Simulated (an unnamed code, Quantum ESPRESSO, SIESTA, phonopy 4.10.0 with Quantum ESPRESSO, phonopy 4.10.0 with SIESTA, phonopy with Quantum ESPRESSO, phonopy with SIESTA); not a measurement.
## LiH (Fm-3m): bases and programs for finite displacements

Aim: the phonons of LiH (Fm-3m) from the forces of several programs and bases.

Method: DFT PBE, scalar-relativistic, plane waves, JTH PAW pseudopotentials (first level), in Quantum ESPRESSO 7.5.

This is a report of a sequence of runs, with most program output left out.

The database entry behind the starting cell differs from later determinations by our own check (the deuteride, about 0.2 % short), so it need not match the best structure at ambient conditions.

**1. Starting point**

Symmetry: Fm-3m, No. 225, cubic system. The conventional cell has a = 4.074 Å, b = 4.074 Å, c = 4.074 Å, α = 90.00°, β = 90.00°, γ = 90.00°. Nearest to Li lie 6 H at 2.04 Å. Nearest to H lie 6 Li at 2.04 Å. Farther neighbours are not listed.

Coordinates:

```cif
data_structure
_symmetry_space_group_name_H-M 'Fm-3m'
_symmetry_Int_Tables_number 225
_cell_length_a 4.0735
_cell_length_b 4.0735
_cell_length_c 4.0735
_cell_angle_alpha 90.000
_cell_angle_beta 90.000
_cell_angle_gamma 90.000
_cell_volume 67.59
loop_
_atom_site_label
_atom_site_type_symbol
_atom_site_symmetry_multiplicity
_atom_site_Wyckoff_symbol
_atom_site_fract_x
_atom_site_fract_y
_atom_site_fract_z
_atom_site_occupancy
Li1 Li 4 a 0.00000 0.00000 0.00000 1
H1 H 4 b 0.00000 0.50000 0.00000 1
```

**2. A first look**

A cheap run with smearing and empty bands tells whether the crystal has a gap, which sets the smearing width and the k meshes later on.

This step: DFT PBE, scalar-relativistic, plane waves, PAW; PAW set soft_1 (unnamed code).

input.yaml

```yaml
crystal:
  lattice:
    - [-2.03675, 0.0, 2.03675]
    - [0.0, 2.03675, 2.03675]
    - [-2.03675, 2.03675, 0.0]
  atoms:
    - { symbol: Li, position: [0.0, 0.0, 0.0] }
    - { symbol: H, position: [0.5, 0.5, 0.5] }
kpoints:
  mp_grid: { grid: [8, 8, 8] }
hamiltonian:
  xc: pbe
  pseudopotentials: { kind: paw, paw: { folder: soft_1 } }
scf:
  occupations: { method: gaussian, width: 0.1 }
output:
  forces: true
  stress: true
  eigenvalues: true
```

On the command line:

```sh
dft run input.yaml --threads 4 --pin off --max-ram 9216MiB --backend cpu --events-out ev --progress --plain --runs-dir out
```

The job ended after 0.25 s (4 threads of Arm Neoverse V1, shared host; peak memory 0.23 GiB; 0.58 s of CPU time).

Worked out from the results:

| Property | Result |
| --- | --- |
| pressure | -1.638 GPa |
| gap on the k-mesh | 3.018 eV |
| volume per atom | 8.449 Å³ |

A gap of 3.0 eV opens on this mesh, so the crystal is taken as an insulator; the start stands at -1.6 GPa.

**3. Relaxing the cell, Quantum ESPRESSO PBE**

A level has its own equilibrium cell, which is sought here; levels that aren't relaxed below take the first one's cell. Plane waves with JTH PAW potentials: the basis doesn't move with the atoms and converges with the cutoff.

This step: DFT PBE, scalar-relativistic, plane waves, JTH PAW pseudopotentials (Quantum ESPRESSO 7.5).

relax.py

```python
import os
import numpy as np
from ase.io import read, write
from ase.calculators.espresso import Espresso, EspressoProfile
from ase.constraints import FixSymmetry
from ase.optimize import BFGS
from ase.filters import FrechetCellFilter

def calculator(label):
    return Espresso(profile=EspressoProfile(command='mpirun -n 4 pw.x -nk 4', pseudo_dir=os.path.abspath('pseudo')), directory=label,
                    pseudopotentials={'Li': 'Li.upf', 'H': 'H.upf'}, kpts=(8, 8, 8),
                    input_data=dict(ecutwfc=68.0, ecutrho=340.0, occupations='smearing', smearing='gaussian', degauss=0.002, conv_thr=1e-10,
                                    mixing_beta=0.7, electron_maxstep=200, tprnfor=True, tstress=True))

atoms = read('POSCAR')
atoms.set_constraint(FixSymmetry(atoms, symprec=1e-3))
atoms.calc = calculator('relax')
opt = BFGS(FrechetCellFilter(atoms), trajectory='relax.traj')
if not opt.run(fmax=0.002, steps=80):
    raise RuntimeError('relaxation not converged')
print('cell', atoms.cell.cellpar().round(4), 'volume per atom', round(atoms.get_volume() / len(atoms), 4))
```

POSCAR

```
Li H 
 1.0000000000000000
    -2.0367500000000001    0.0000000000000000    2.0367500000000001
     0.0000000000000000    2.0367500000000001    2.0367500000000001
    -2.0367500000000001    2.0367500000000001    0.0000000000000000
 Li  H  
   1   1
Direct
 -0.0000000000000000  0.0000000000000000 -0.0000000000000000
  0.5000000000000000  0.5000000000000000  0.5000000000000000
```

On the command line:

```sh
python relax.py
```

Relaxation path:

```tsv
step	energy less that of the first step (eV)	volume (Å³)
1	0.0000	16.90
2	-0.0003	16.87
3	-0.0037	16.12
4	-0.0037	16.14
```

```tsv
conventional cell, symmetrised	before	after	change
a (Å)	4.074	4.012	-1.5 %
b (Å)	4.074	4.012	-1.5 %
c (Å)	4.074	4.012	-1.5 %
volume (Å³/atom)	8.45	8.07	-4.5 %
```

Final coordinates:

```cif
data_structure
_symmetry_space_group_name_H-M 'P 1'
_symmetry_Int_Tables_number 1
_cell_length_a 2.8369
_cell_length_b 2.8369
_cell_length_c 2.8369
_cell_angle_alpha 60.000
_cell_angle_beta 60.000
_cell_angle_gamma 60.000
_cell_volume 16.14
loop_
_atom_site_label
_atom_site_type_symbol
_atom_site_fract_x
_atom_site_fract_y
_atom_site_fract_z
_atom_site_occupancy
Li1 Li 0.00000 0.00000 0.00000 1
H2 H 0.50000 0.50000 0.50000 1
```

Worked out from the results:

```yaml
volume_per_atom: 8.072 Å³
```

The cutoff is raised for this step, since the stress converges more slowly than the forces and a low one would shrink the cell.

**4. Displaced cells, Quantum ESPRESSO PBE (own cell)**

Moving one atom of a 2×2×2 supercell by 0.02 Å and reading all forces gives a row of force constants; symmetry keeps the number of cells small.

forces.py

```python
import os
import numpy as np
from ase.io import read, write
from ase.calculators.espresso import Espresso, EspressoProfile
from glob import glob

def calculator(label):
    return Espresso(profile=EspressoProfile(command='mpirun -n 4 pw.x -nk 4', pseudo_dir=os.path.abspath('pseudo')), directory=label,
                    pseudopotentials={'Li': 'Li.upf', 'H': 'H.upf'}, kpts=(4, 4, 4),
                    input_data=dict(ecutwfc=50.0, ecutrho=250.0, occupations='smearing', smearing='gaussian', degauss=0.002, conv_thr=1e-10,
                                    mixing_beta=0.7, electron_maxstep=200, tprnfor=True, tstress=False))

forces = []
for name in sorted(glob('POSCAR-*')):
    atoms = read(name, format='vasp')
    atoms.calc = calculator(name.replace('POSCAR', 'disp'))
    forces.append(atoms.get_forces())
    print(name, 'energy', round(atoms.get_potential_energy(), 6), 'eV  largest force', round(float(abs(forces[-1]).max()), 5), 'eV/A', flush=True)
np.save('forces.npy', np.array(forces))
```

POSCAR

```
Li H 
 1.0000000000000000
    -2.0059641000000004    0.0000000000000000    2.0059641000000008
     0.0000000000000000    2.0059641000000012    2.0059641000000008
    -2.0059641000000004    2.0059641000000012    0.0000000000000000
 Li  H  
   1   1
Direct
  0.0000000000000000  0.0000000000000000 -0.0000000000000000
  0.5000000000000000  0.5000000000000000  0.5000000000000000
```

displace.py

```python
import phonopy
from phonopy.interface.calculator import read_crystal_structure, write_supercells_with_displacements

cell, info = read_crystal_structure('POSCAR', interface_mode='vasp')
ph = phonopy.Phonopy(cell, supercell_matrix=[2, 2, 2], primitive_matrix='P')
ph.generate_displacements(distance=0.02)
write_supercells_with_displacements('vasp', ph.supercell, ph.supercells_with_displacements)
ph.save('phonopy_disp.yaml')
print(len(ph.supercells_with_displacements), 'displaced supercells of', len(ph.supercell), 'atoms')
```

On the command line:

```sh
python displace.py
python forces.py
```

The largest force components lie between 0.038 and 0.044 eV/Å. The forces are taken at 50 Ry, well under the cutoff of the relaxation, so they carry a larger basis error.

**5. Force constants by phonopy, Quantum ESPRESSO PBE (own cell)**

Forces over shifts give the constants, symmetry fills in the rest, and the drift of the forces is removed so that the acoustic modes vanish at Γ. Only wavevectors that fit the supercell are exact.

phonons.py

```python
import numpy as np
import phonopy

ph = phonopy.load('phonopy_disp.yaml', produce_fc=False, is_nac=False)
f = np.load('forces.npy')
ph.forces = f - f.mean(axis=1, keepdims=True)
ph.produce_force_constants()
ph.symmetrize_force_constants()
ph.run_mesh([2, 2, 2], is_gamma_center=True)
for q, w, x in zip(ph.mesh.qpoints, ph.mesh.weights, ph.mesh.frequencies):
    print('q', np.round(q, 4), 'weight', w, 'THz', np.round(x, 3))
ph.run_mesh([15, 15, 15], is_gamma_center=True)
ph.run_thermal_properties(temperatures=[100, 300], cutoff_frequency=0.05)
for t, F, S, C in zip(*ph.thermal_properties.thermal_properties):
    print(f'T {t:.0f} K  F {F:.3f} kJ/mol  S {S:.3f} J/K/mol  Cv {C:.3f} J/K/mol')
```

On the command line:

```sh
python phonons.py
```

Numbers from this step:

```
share of modes beyond 3i cm⁻¹ on the dense interpolated mesh       : 0
lowest frequency on the path                                       : 0 cm⁻¹
highest optical zone-centre mode (no LO-TO term)                   : 579.5 cm⁻¹
lowest optical zone-centre mode                                    : 579.5 cm⁻¹
lowest mode on the q mesh (acoustic ones at the zone centre apart) : 268.8 cm⁻¹
```

No LO-TO term; unit eigenvectors of the mass-weighted matrix. Modes at Γ, with each element's share of the kinetic energy:

```tsv
mode	frequency (cm⁻¹)	symmetry	Li %	H %
1	0.0	T1u	87	13
2	0.0	T1u	87	13
3	0.0	T1u	87	13
4	579.5	T1u	13	87
5	579.5	T1u	13	87
6	579.5	T1u	13	87
```

Displacements in mode 5 (579.5 cm⁻¹), the largest set to 1:
```
Li1  0.02  0.00 -0.15
H2  -0.14 -0.01  1.00
```

Frequencies (cm⁻¹) at each irreducible wavevector; negative means imaginary. Frequencies by wavevector:

```tsv
q (fractions)	star	mode 1	mode 2	mode 3	mode 4	mode 5	mode 6
0 0 0	1	0	0	0	579.5	579.5	579.5
-0.5 0 0	4	268.8	268.8	518.9	768.5	768.5	1063
-0.5 -0.5 0	3	310.8	310.8	411.1	817.8	817.8	1031
```

Phonopy, no LO-TO term. Phonon branches along the path, in cm⁻¹:

```tsv
point	branch 1	branch 2	branch 3	branch 4	branch 5	branch 6
Γ	0	0	0	580	580	580
halfway	264	264	328	725	725	849
X	311	311	411	818	818	1031
halfway	306	336	409	816	847	1020
U	292	389	402	807	911	989
jump to K	292	389	402	807	911	989
halfway	200	300	394	697	768	889
Γ	0	0	0	580	580	580
halfway	202	202	380	677	677	851
L	269	269	519	768	768	1063
halfway	282	331	469	791	862	1016
W	333	384	384	836	946	946
halfway	322	339	407	827	861	1010
X	311	311	411	818	818	1031
```

The phonon density of states has structure finer than the step of the table below, so its rows give means over 50 cm⁻¹, whole bins alone (the curve runs from -10 to 1103 cm⁻¹). Peaks (cm⁻¹: height): H 802.1: 0.0159, 991.1: 0.0119; Li 298.0: 0.0184, 410.0: 0.0126.

Phonopy on the run's constants, 21x21x21 mesh, Gaussian sigma 8.0 cm-1. Phonon density of states against wavenumber; means over each step; values in 1/cm⁻¹/cell:

```tsv
wavenumber (cm⁻¹)	H	Li
50	1.0e-5	7.8e-5
100	4.3e-5	3.7e-4
150	9.1e-5	0.00116
200	1.4e-4	0.00317
250	1.4e-4	0.0102
300	9.6e-5	0.0166
350	3.9e-5	0.00914
400	3.8e-5	0.00913
450	1.6e-5	0.00715
500	5.1e-7	0.00234
550	1.2e-5	3.0e-5
600	7.8e-4	8.2e-5
650	0.00208	1.4e-4
700	0.00390	1.3e-4
750	0.00893	1.1e-4
800	0.0145	6.8e-5
850	0.00703	3.1e-5
900	0.00549	2.0e-5
950	0.00553	2.0e-5
1000	0.00936	1.7e-5
1050	0.00178	9.2e-7
```

The lowest mode on the 2×2×2 mesh, acoustic ones at Γ apart, lies at 269 cm⁻¹.

**6. Forces on displaced supercells, SIESTA PBE DZP**

Strictly confined atomic orbitals (DZP) keep the basis small; forces then carry an error of the basis and a ripple from the real-space grid.

This step: DFT PBE, numerical atomic orbitals (DZP), PseudoDojo norm-conserving pseudopotentials converted to PSML (SIESTA 5.4.2).

forces.py

```python
import os
import numpy as np
from ase.io import read, write
from ase.units import Rydberg
from ase.calculators.siesta import Siesta
from ase.calculators.siesta.parameters import Species
from glob import glob

def calculator(label):
    return Siesta(label='siesta', directory=label, command='mpirun -n 4 siesta < PREFIX.fdf > PREFIX.out', xc='PBE', basis_set='DZP',
                  energy_shift=0.002 * Rydberg, mesh_cutoff=800 * Rydberg, spin='non-polarized', pseudo_path=os.path.abspath('pseudo'), symlink_pseudos=True,
                  species=[Species(symbol=e, basis_set='DZP', pseudopotential=e + '.psml') for e in ['Li', 'H']],
                  fdf_arguments={'kgrid.MonkhorstPack': ['4 0 0 0.0', '0 4 0 0.0', '0 0 4 0.0'], 'SCF.DM.Tolerance': 1e-6, 'MaxSCFIterations': 200, 'SCF.MustConverge': True,
                                 'ElectronicTemperature': '0.01 eV', 'SCF.Mixer.Weight': 0.2, 'SCF.Mixer.History': 8, 'Diag.ParallelOverK': True, 'PAO.Polarization.NonPerturbative': True,
                                 'Grid.CellSampling': ['0.5 0.5 0.0', '0.5 0.0 0.5', '0.0 0.5 0.5']})

forces = []
for name in sorted(glob('POSCAR-*')):
    atoms = read(name, format='vasp')
    atoms.calc = calculator(name.replace('POSCAR', 'disp'))
    forces.append(atoms.get_forces())
    print(name, 'energy', round(atoms.get_potential_energy(), 6), 'eV  largest force', round(float(abs(forces[-1]).max()), 5), 'eV/A', flush=True)
np.save('forces.npy', np.array(forces))
```

POSCAR is that of step 4.

displace.py is that of step 4.

On the command line:

```sh
python displace.py
python forces.py
```

Numbers from this step:

```
net force left over, by displaced cell : 6.00e-5, 3.00e-5 eV/Å
```

The largest force components lie between 0.039 and 0.046 eV/Å.

**7. From forces to phonons, SIESTA PBE DZP**

phonons.py is that of step 5.

On the command line:

```sh
python phonons.py
```

Numbers from this step:

| Property | Result |
| --- | --- |
| highest optical zone-centre mode (no LO-TO term) | 589.2 cm⁻¹ |
| lowest optical zone-centre mode | 589.2 cm⁻¹ |
| lowest mode on the q mesh (acoustic ones at the zone centre apart) | 274.9 cm⁻¹ |

No LO-TO term; unit eigenvectors of the mass-weighted matrix. The modes at Γ (shares of kinetic energy by element, %):

```tsv
mode	frequency (cm⁻¹)	symmetry	Li %	H %
1	0.0	T1u	87	13
2	0.0	T1u	87	13
3	0.0	T1u	87	13
4	589.2	T1u	13	87
5	589.2	T1u	13	87
6	589.2	T1u	13	87
```

Frequencies (cm⁻¹) at each irreducible wavevector; negative means imaginary. Frequencies by wavevector:

```tsv
q (fractions)	star	mode 1	mode 2	mode 3	mode 4	mode 5	mode 6
0 0 0	1	0	0	0	589.2	589.2	589.2
-0.5 0 0	4	274.9	274.9	528.3	775.5	775.5	1091
-0.5 -0.5 0	3	327.1	327.1	428.7	835	835	1066
```

Phonopy, no LO-TO term. The phonon branches at the labelled points (cm⁻¹):

```tsv
point	branch 1	branch 2	branch 3	branch 4	branch 5	branch 6
Γ	0	0	0	589	589	589
halfway	272	272	335	736	736	873
X	327	327	429	835	835	1066
halfway	322	352	426	832	866	1054
U	306	402	418	821	933	1018
jump to K	306	402	418	821	933	1018
halfway	204	308	402	706	780	910
Γ	0	0	0	589	589	589
halfway	206	206	387	685	685	871
L	275	275	528	776	776	1091
halfway	292	343	481	802	879	1042
W	345	399	399	852	971	971
halfway	336	354	423	843	880	1042
X	327	327	429	835	835	1066
```

The phonon density of states has structure finer than the step of the table below, so its rows give means over 50 cm⁻¹, whole bins alone (the curve runs from -10 to 1131 cm⁻¹). Peaks (cm⁻¹: height): H 815.4: 0.0143, 1016.4: 0.0110; Li 305.8: 0.0168, 427.8: 0.0134.

Phonopy on the run's constants, 21x21x21 mesh, Gaussian sigma 8.2 cm-1. Table of phonon density of states by wavenumber; means over each step; values in 1/cm⁻¹/cell:

```tsv
wavenumber (cm⁻¹)	H	Li
50	9.6e-6	7.8e-5
100	4.1e-5	3.5e-4
150	8.8e-5	0.00108
200	1.3e-4	0.00279
250	1.4e-4	0.00800
300	9.8e-5	0.0160
350	4.5e-5	0.0104
400	4.2e-5	0.00801
450	3.3e-5	0.00920
500	4.2e-6	0.00324
550	1.1e-6	1.5e-4
600	5.4e-4	6.2e-5
650	0.00179	1.3e-4
700	0.00345	1.4e-4
750	0.00718	1.1e-4
800	0.0134	7.3e-5
850	0.00869	3.5e-5
900	0.00547	2.3e-5
950	0.00434	2.0e-5
1000	0.00835	2.8e-5
1050	0.00576	1.4e-5
1100	4.3e-4	0
```

The highest mode goes from 1063 cm⁻¹ in the first level to 1091 cm⁻¹ in the same cell.

**8. The two compared: Quantum ESPRESSO PBE JTH PAW 50 (own cell) and SIESTA PBE DZP**

Modes are matched by rank at each shared wavevector, so modes of unlike symmetry can be paired where their order differs.

The SIESTA run has an energy shift of 0.002 Ry.

Numbers from this step:

* root-mean-square difference: 16.25 cm⁻¹
* largest difference: 35.2 cm⁻¹
* root-mean-square difference on the path: 16.2 cm⁻¹
* largest difference on the path: 35.2 cm⁻¹

The 12 of 15 modes that differ most. Frequencies side by side:

```tsv
q (reciprocal lattice)	mode	Quantum ESPRESSO PBE JTH PAW 50 (own cell) (cm⁻¹)	SIESTA PBE DZP (cm⁻¹)
0 0 0	4	579.5	589.2
0 0 0	5	579.5	589.2
0 0 0	6	579.5	589.2
-0.5 0 0	3	518.9	528.3
-0.5 0 0	4	768.5	775.5
-0.5 0 0	6	1063	1091
-0.5 -0.5 0	1	310.8	327.1
-0.5 -0.5 0	2	310.8	327.1
-0.5 -0.5 0	3	411.1	428.7
-0.5 -0.5 0	4	817.8	835
-0.5 -0.5 0	5	817.8	835
-0.5 -0.5 0	6	1031	1066
```

Lines: Quantum ESPRESSO PBE JTH PAW 50 (own cell). Phonon branches along the path, in cm⁻¹:

(Unchanged from step 5.)

The same for SIESTA PBE DZP:

```tsv
point	branch 1	branch 2	branch 3	branch 4	branch 5	branch 6
Γ	0	0	0	589	589	589
X	327	327	429	835	835	1066
U	306	402	418	821	933	1018
K	306	402	418	821	933	1018
Γ	0	0	0	589	589	589
L	275	275	528	776	776	1091
W	345	399	399	852	971	971
X	327	327	429	835	835	1066
```

Differences on the mesh leave out the acoustic modes at Γ and count each listed wavevector once.

The largest difference on the solved modes is 35.2 cm⁻¹, 3.3 % of the first level's highest frequency, between 1031 and 1066 cm⁻¹ as paired by rank.

(Part 1 of 2 ends here.)

[Host names and launcher messages were left out of these logs when they were recorded.]

[Logs are printed without paths, hosts, clocks, repeated set-up lines and the standing remarks that a program may print on its own settings, such as how far it seeks lower states.]

[Hosts, paths, dates, database ids (printed as entryN), source tags and the programs' standing remarks are cut or masked in the printed files.]
